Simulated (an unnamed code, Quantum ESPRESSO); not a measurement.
# CdF2 (Fm-3m): potentials for phonons, part 4 of 4

Wanted: the same phonon run on CdF2 (Fm-3m) at several levels.

Quantum ESPRESSO 7.5; DFT LDA, scalar-relativistic, plane waves, GBRV ultrasoft pseudopotentials.

So far, mean static dielectric tensor (ions relaxed, fixed cell): step 6 (modes with the sum rule) 7.76; step 11 (LDA PseudoDojo norm-conserving, cutoff 94 Ry) 7.77.

## Step 13: The same in the unnamed code

The same cell goes through another code, with its own cutoff. The potentials differ. Its k mesh is centred on Γ.

This step: DFT LDA, scalar-relativistic, plane waves, PseudoDojo norm-conserving pseudopotentials (unnamed code).

Input file input.yaml:

```yaml
crystal:
  lattice:
    - [-2.65374915, 0.0, 2.65374915]
    - [0.0, 2.65374915, 2.65374915]
    - [-2.65374915, 2.65374915, 0.0]
  atoms:
    - { symbol: Cd, position: [0.0, 0.0, 0.0] }
    - { symbol: F, position: [0.75, 0.75, 0.75] }
    - { symbol: F, position: [0.25, 0.25, 0.25] }
kpoints:
  mp_grid: { grid: [8, 8, 8] }
hamiltonian:
  xc: lda
  pseudopotentials: { kind: nc, accuracy: standard }
scf:
  occupations: { method: fixed }
output:
  eigenvalues: true
phonons:
  method: dfpt
  dielectric: true
  rigid_motions: translations
  raman: true
```

Started as:

```console
> dft run input.yaml --threads 4 --pin off --max-ram 8192MiB --backend cpu --events-out ev --progress --plain --runs-dir out
```

Output:

```text
Engine: dft, aarch64-unknown-linux-gnu
Pseudopotentials: kind: nc
Pseudopotential: Cd, nc, valence charge 20, recommended cutoff 1387.780699 eV (normal), Cd.nc.paw (PseudoDojo's, or run here from an input of PseudoDojo's; its table is named by hamiltonian.pseudopotentials.accuracy)
Pseudopotential: F, nc, valence charge 7, recommended cutoff 1142.878222 eV (normal), F.nc.paw (PseudoDojo's, or run here from an input of PseudoDojo's; its table is named by hamiltonian.pseudopotentials.accuracy)
Functional definition: SPW92
  exchange = slater_x
  correlation = pw_c
Crystal: 3 atoms, lattice volume = 37.377 Å³
Basis set: ecut = 1387.780699 eV, 4381 PW (Γ), exchange–correlation on 96×96×96 points (8 copies of the dense FFT grid, shifted against one another)
Bands: 21, of which v1, the nominal top of the filled ones, is band 17 counted from 1 (16 counted from 0)
Symmetry: 48 space group operations
k-points: 95 of 512 (irreducible under 4 space group operations, time reversal used)
Non-local potential: Cd, projectors of the file, l = 0: 2, l = 1: 2, l = 2: 2
Non-local potential: F, projectors of the file, l = 0: 2, l = 1: 2, l = 2: 1
Initial density: superposition of atomic densities (chi_scale 0.1, normalization cell, long waves kept (reshape's long-wave potential 0.00 eV rms))
Initial wavefunctions: pseudopotential atomic-orbital guess
Functional: x = slater, c = lda
SCF iter   1: F=—  HF=-6115.269908 eV  |F-HF|=—  |Δ(HF+E_count)|=         —  Δρ=2.41e-1  dr2=1.77e1  ethr=3.10e-3  ⟨swp⟩=5.9  Hψ=9149  notcnv=0  defer=184
preconditioner: auto → none  [insulator: Δε(μ)=0.442 eV  Ē_g=17.339 eV  n_scr=14 (ndim 8)  ℏωp=31.0 eV  f_vac=0.088  ε∞_Penn≈4.2]
SCF iter   2: F=—  HF=-6110.385975 eV  |F-HF|=—  |Δ(HF+E_count)|=    4.88e0  Δρ=1.30e-1  dr2=3.75e0  ethr=3.10e-3  ⟨swp⟩=4.4  Hψ=6067  notcnv=0  defer=186
SCF iter   3: F=—  HF=-6109.229310 eV  |F-HF|=—  |Δ(HF+E_count)|=    1.16e0  Δρ=2.08e-2  dr2=5.91e-2  ethr=3.10e-3  ⟨swp⟩=3.0  Hψ=4372  notcnv=0  defer=186
SCF iter   4: F=—  HF=-6109.202021 eV  |F-HF|=—  |Δ(HF+E_count)|=   2.73e-2  Δρ=6.99e-3  dr2=4.55e-3  ethr=1.74e-4  ⟨swp⟩=2.3  Hψ=3468  notcnv=0  defer=188
SCF iter   5: F=—  HF=-6109.200391 eV  |F-HF|=—  |Δ(HF+E_count)|=   1.63e-3  Δρ=9.55e-4  dr2=1.58e-4  ethr=1.34e-5  ⟨swp⟩=3.0  Hψ=3906  notcnv=0  defer=188
SCF iter   6: F=—  HF=-6109.200324 eV  |F-HF|=—  |Δ(HF+E_count)|=   6.75e-5  Δρ=4.00e-4  dr2=2.37e-5  ethr=4.64e-7  ⟨swp⟩=2.3  Hψ=3639  notcnv=0  defer=174
SCF iter   7: F=—  HF=-6109.200336 eV  |F-HF|=—  |Δ(HF+E_count)|=   1.21e-5  Δρ=8.96e-5  dr2=5.38e-7  ethr=6.98e-8  ⟨swp⟩=2.1  Hψ=3199  notcnv=0  defer=91
SCF iter   8: F=—  HF=-6109.200131 eV  |F-HF|=—  |Δ(HF+E_count)|=   2.05e-4  Δρ=2.09e-5  dr2=6.64e-8  ethr=1.58e-9  ⟨swp⟩=2.0  Hψ=3610  notcnv=0  defer=4
SCF iter   9: F=-6109.200131 eV  HF=-6109.200131 eV  |F-HF|=3.37e-11  |Δ(HF+E_count)|=   2.31e-8  Δρ=1.12e-6  dr2=7.50e-11  ethr=1.00e-12  ⟨swp⟩=9.9  Hψ=18236  notcnv=0
SCF 1 converged in 9 iterations: F = -6109.200131 eV  dr2 = 7.50e-11
DFPT response loops at Γ: preconditioner auto → none (the input reference at scf.mixing.eps_inf says where Resta's filter doesn't serve); β = 0.50; Broyden in place of MSR1
── the response to a field inside a basis, on 8×8×8 k-points: an SCF that follows is theirs, and a resumed run solves both again ──
Bands: 18, of which v1, the nominal top of the filled ones, is band 17 counted from 1 (16 counted from 0)
k-points: 60 of 512 (irreducible under 12 space group operations)
Initial density: handed on by an earlier stage of this run
Initial wavefunctions: pseudopotential atomic-orbital guess (no wavefunctions were taken with the density)
Eigensolver: Dense (60 Hₖ)
SCF iter   1: F=—  HF=-6109.191385 eV  |F-HF|=—  |Δ(HF+E_count)|=         —  Δρ=2.17e-4  dr2=1.33e-6  ethr=1.00e-1
preconditioner: auto → none  [insulator: Δε(μ)=3.170 eV  Ē_g=12.472 eV  n_scr=14 (ndim 8)  ℏωp=31.0 eV  f_vac=0.125  ε∞_Penn≈7.2]
SCF iter   2: F=—  HF=-6109.191387 eV  |F-HF|=—  |Δ(HF+E_count)|=   2.11e-6  Δρ=1.08e-4  dr2=3.28e-7  ethr=3.92e-9
SCF iter   3: F=—  HF=-6109.191388 eV  |F-HF|=—  |Δ(HF+E_count)|=   7.46e-7  Δρ=1.72e-5  dr2=6.55e-8  ethr=9.66e-10
SCF iter   4: F=—  HF=-6109.191388 eV  |F-HF|=—  |Δ(HF+E_count)|=   1.88e-8  Δρ=1.73e-6  dr2=3.30e-10  ethr=1.93e-10
SCF iter   5: F=-6109.191388 eV  HF=-6109.191388 eV  |F-HF|=6.37e-12  |Δ(HF+E_count)|=  1.82e-11  Δρ=6.69e-7  dr2=3.51e-11  ethr=1.00e-12
SCF 1 converged in 5 iterations: F = -6109.191388 eV  dr2 = 3.51e-11
DFPT response loops at Γ: mixed as the last ones told, above
DFPT response loops at Γ: mixed as the last ones told, above
DFPT response loops at Γ: mixed as the last ones told, above
SCF converged after 9 iterations
Free energy (F): -6109.200131 eV
Harris-Foulkes:  -6109.200131 eV  (|F-HF|=3.37e-11)
Internal energy: -6109.200131 eV  (E = F + TS)
E sigma→0 (E₀):  -6109.200131 eV
Fermi energy:    6.817160 eV
--- Per-component energies (eV) ---
  E_band       = -466.165008
  E_kinetic    = 2556.861686
  E_local      = -5568.500230  (includes V_loc(G=0)·N_el)
  E_nonlocal   = -45.830455
  E_hartree    = 1749.747731
  E_xc         = -950.078753
  E_vxc        = -908.191645  (∫ρ·V_xc dr)
  E_ewald      = -3851.400111
  E_smearing   = -0.000000  (= −TS)
  E_closure    = -0.000000  (closes the sum)
  Σ components = -6109.200131   (vs F -6109.200131, Δ=0.00e0)
--- Band table (eV; the first three rows and the last of 95) ---
  k-point 0: bands = [... 13 lower, 5.6797, 6.4094, 6.4094, 6.4094, 9.8009, 19.3544, 19.3544, 19.3544]
  k-point 1: bands = [... 13 lower, 5.5862, 6.2585, 6.4015, 6.4015, 10.4109, 18.6261, 19.6074, 19.6074]
  k-point 2: bands = [... 13 lower, 5.2968, 5.6586, 6.4164, 6.4164, 11.7686, 17.4461, 20.2654, 20.2654]
  k-point 94: bands = [... 13 lower, 3.6777, 6.1875, 6.7208, 6.7208, 14.9285, 16.4483, 18.4000, 21.1517]
--- Phonons (Γ-DFPT): 2 representative perturbations + reference, on 95 of 512 k-points (Σ response iterations 7) ---
  k mesh reduced under 4 symmetry operations, with k and −k counted as one. Each operation leaves every solved perturbation unchanged. A smaller set is not considered because the run solves the response to a homogeneous field
  ASR residual: 3.087e-3 → 0.000e0 eV/Å²; symmetrization residual: 1.090e-5 eV/Å²
  ASR residual per site (eV/Å²): 3.09e-3 8.97e-4 8.97e-4
  Γ frequencies (cm⁻¹): 0.00 0.00 0.00 234.48 234.48 234.48 315.60 315.60 315.60
  ε∞ (high-frequency dielectric tensor):
        2.919327     0.000000     0.000000
        0.000000     2.919327     0.000000
       -0.000000    -0.000000     2.919327
  ε⁰ (static dielectric tensor: ions relaxed, cell fixed):
        7.995703     0.000000     0.000000
        0.000000     7.995703     0.000000
        0.000000     0.000000     7.995703
  ε⁰ − ε∞ (ionic part):
        5.076376     0.000000     0.000000
        0.000000     5.076376     0.000000
        0.000000     0.000000     5.076376
  softest optical mode at Γ: 234.48 cm⁻¹; the repairs (sum rule, projections) moved no ω² at Γ by more than (3.77 cm⁻¹)²
  Born effective charges Z* (e; rows j = field, columns β = displacement):
    site 0:
         2.45370   -0.00000   -0.00000
         0.00000    2.45370    0.00000
        -0.00000   -0.00000    2.45370
    site 1:
        -1.22685    0.00000    0.00000
        -0.00000   -1.22685   -0.00000
         0.00000    0.00000   -1.22685
    site 2:
        -1.22685    0.00000    0.00000
        -0.00000   -1.22685   -0.00000
         0.00000    0.00000   -1.22685
  Z* charge neutrality: 2.043e-4 e pre-enforcement
  k-mesh period / interband length: 30.0 Å / 1.35 Å = 22.17 at k = (0.0000, 0.0000, 0.0000), direct gap 3.392 eV — 14 or more, which is no proof of convergence
  Raman tensors (in the event stream and the table raman_tensors.tsv): an entry may err by 3.7e-4 Å², one of the second-order susceptibility by 4.7e-20 pm/V (basis, points and sum rule); their sum over the sites missed zero by 2.776e-17 Å² ahead of its enforcement
  optical modes at Γ without the LO–TO term, one row a degenerate level:
      ω (cm⁻¹)  modes    IR ((D/Å)²/amu)  static Raman (Å⁴/amu)  depolarisation
        234.48      3            14.6736                 0.0000               —
        315.60      3             0.0000                 5.3584           0.750
  optical modes at Γ + LO–TO along q̂ = [1.0000, 0.0000, 0.0000]:
      ω (cm⁻¹)  modes    IR ((D/Å)²/amu)  static Raman (Å⁴/amu)  depolarisation
        234.48      2             9.7824                 0.0000               —
        315.60      3             0.0000                 5.3584           0.750
        388.05      1             4.8912                 0.0000               —
  optical modes at Γ + LO–TO along q̂ = [0.0000, 1.0000, 0.0000]:
      ω (cm⁻¹)  modes    IR ((D/Å)²/amu)  static Raman (Å⁴/amu)  depolarisation
        234.48      2             9.7824                 0.0000               —
        315.60      3             0.0000                 5.3584           0.750
        388.05      1             4.8912                 0.0000               —
  optical modes at Γ + LO–TO along q̂ = [0.0000, 0.0000, 1.0000]:
      ω (cm⁻¹)  modes    IR ((D/Å)²/amu)  static Raman (Å⁴/amu)  depolarisation
        234.48      2             9.7824                 0.0000               —
        315.60      3             0.0000                 5.3584           0.750
        388.05      1             4.8912                 0.0000               —
```

Elapsed: 3.3 min, on 4 threads of Arm Neoverse V2, shared host; peak memory 1.6 GiB; 13 min of CPU time.

Numbers from this step:

```
gap on the k-mesh                                : 2.984 eV
volume per atom                                  : 12.46 Å³
sum-rule residual before enforcement             : 0.003087 eV/Å²
miss of the charge sum rule                      : 2.04e-4 e
highest optical zone-centre mode (no LO-TO term) : 315.6 cm⁻¹
lowest optical zone-centre mode                  : 234.5 cm⁻¹
mean high-frequency dielectric constant          : 2.919
largest Born charge in size (third of the trace) : 2.454 e
mean static dielectric constant                  : 7.996
highest mode moved by the LO-TO term             : 388.1 cm⁻¹
```

Transverse modes. Infrared lines, with heights relative to the strongest:

| position (cm⁻¹) | label | IR intensity ((D/Å)²/amu), degenerate modes summed, relative |
| --- | --- | --- |
| 234 | T1u | 100 |
| 316 | T2g | 0.0 |

Activity x (w_L - w)^4 (n + 1)/w, 532 nm, 300 K. Raman lines, with heights relative to the strongest:

| position (cm⁻¹) | label | Stokes intensity, strongest 100 |
| --- | --- | --- |
| 234 | T1u | 0.0 |
| 316 | T2g | 100 |

## Step 14: Side by side: QE GBRV and the unnamed code, PseudoDojo

Worked out from the results:

```
root-mean-square difference : 4.18 cm⁻¹
largest difference          : 5.29 cm⁻¹
```

Frequencies side by side, by row:

| q (reciprocal lattice) | mode | QE GBRV (cm⁻¹) | unnamed code, PseudoDojo (cm⁻¹) |
| --- | --- | --- | --- |
| 0 0 0 | 1 | 0 | 0 |
| 0 0 0 | 2 | 0 | 0 |
| 0 0 0 | 3 | 0 | 0 |
| 0 0 0 | 4 | 239.8 | 234.5 |
| 0 0 0 | 5 | 239.8 | 234.5 |
| 0 0 0 | 6 | 239.8 | 234.5 |
| 0 0 0 | 7 | 318.2 | 315.6 |
| 0 0 0 | 8 | 318.2 | 315.6 |
| 0 0 0 | 9 | 318.2 | 315.6 |

The two runs side by side. Further quantities:

| quantity | QE GBRV | unnamed code, PseudoDojo |
| --- | --- | --- |
| mean ε∞ | 2.927 | 2.919 |
| largest Born charge in size (e; the first before, the second after the charge sum rule) | 2.449 | 2.454 |

At the zone centre the largest difference (acoustic modes at Γ apart) is 2 % of the highest mode.

## Step 15: Results

```
space group after relaxation                                                        : Fm-3m
volume per atom                                                                     : 12.5 Å³
gap on the k-mesh                                                                   : 2.91 eV
highest optical zone-centre mode (no LO-TO term)                                    : 318.2 cm⁻¹
lowest optical zone-centre mode                                                     : 239.8 cm⁻¹
highest mode moved by the LO-TO term                                                : 390.4 cm⁻¹
mean high-frequency dielectric constant                                             : 2.93
largest Born charge in size (third of the trace)                                    : 2.45 e
mean static dielectric constant                                                     : 7.76
imaginary optical modes at the zone centre, first level (no q mesh in this session) : none
highest listed optical mode, LDA with GBRV ultrasoft                                : 318.2 cm⁻¹
highest listed optical mode, LDA with PseudoDojo stringent NC                       : 320.8 cm⁻¹
largest difference from the unnamed code, PseudoDojo                                          : 5.29 cm⁻¹
```

**Reading.** Counted from their means, the levels span 0.9 % in volume and 0.8 % in the highest listed mode, with one functional throughout. Left out of this account: PBE with PseudoDojo stringent NC, since it is gradient-corrected and no frozen-mode check or second program bears its response out; RPBE with PseudoDojo NC, since it is gradient-corrected and no frozen-mode check or second program bears its response out; revPBE with PseudoDojo NC, since it is gradient-corrected and no frozen-mode check or second program bears its response out. What is said of the levels holds for those shown. At the LDA level the optical modes of CdF2 (Fm-3m) at the zone centre (no LO-TO term) run from 240 to 318 cm⁻¹. Along the directions run, the highest mode that the macroscopic field moves lies at 390 cm⁻¹. Lattice motion raises the mean dielectric constant from 2.927 to 7.761. The Born charge of Cd is 2.449 e against a formal charge of +2, somewhat above it. Of the 6 optical modes, 3 are infrared active alone and 3 are Raman active alone; inversion symmetry keeps the two sets apart. QE GBRV and the unnamed code, PseudoDojo differ by 4.2 cm⁻¹ in the root mean square and by 5.3 cm⁻¹ at most, 1.7 % of the highest mode compared (acoustic modes at Γ left out); the two use different potentials, and the cell was not relaxed for the second set. These are harmonic frequencies at zero temperature: anharmonic shifts and linewidths and thermal expansion are left out. The LDA runs differ in the fit of the correlation energy, Perdew-Zunger in some and Perdew-Wang in others.

[Host names and launcher messages were left out of these logs when they were recorded.]

[Logs are printed without paths, hosts, clocks, repeated set-up lines and the standing remarks that a program may print on its own settings, such as how far it seeks lower states.]

[Hosts, paths, dates, database ids (printed as entryN), source tags and the programs' standing remarks are cut or masked in the printed files.]
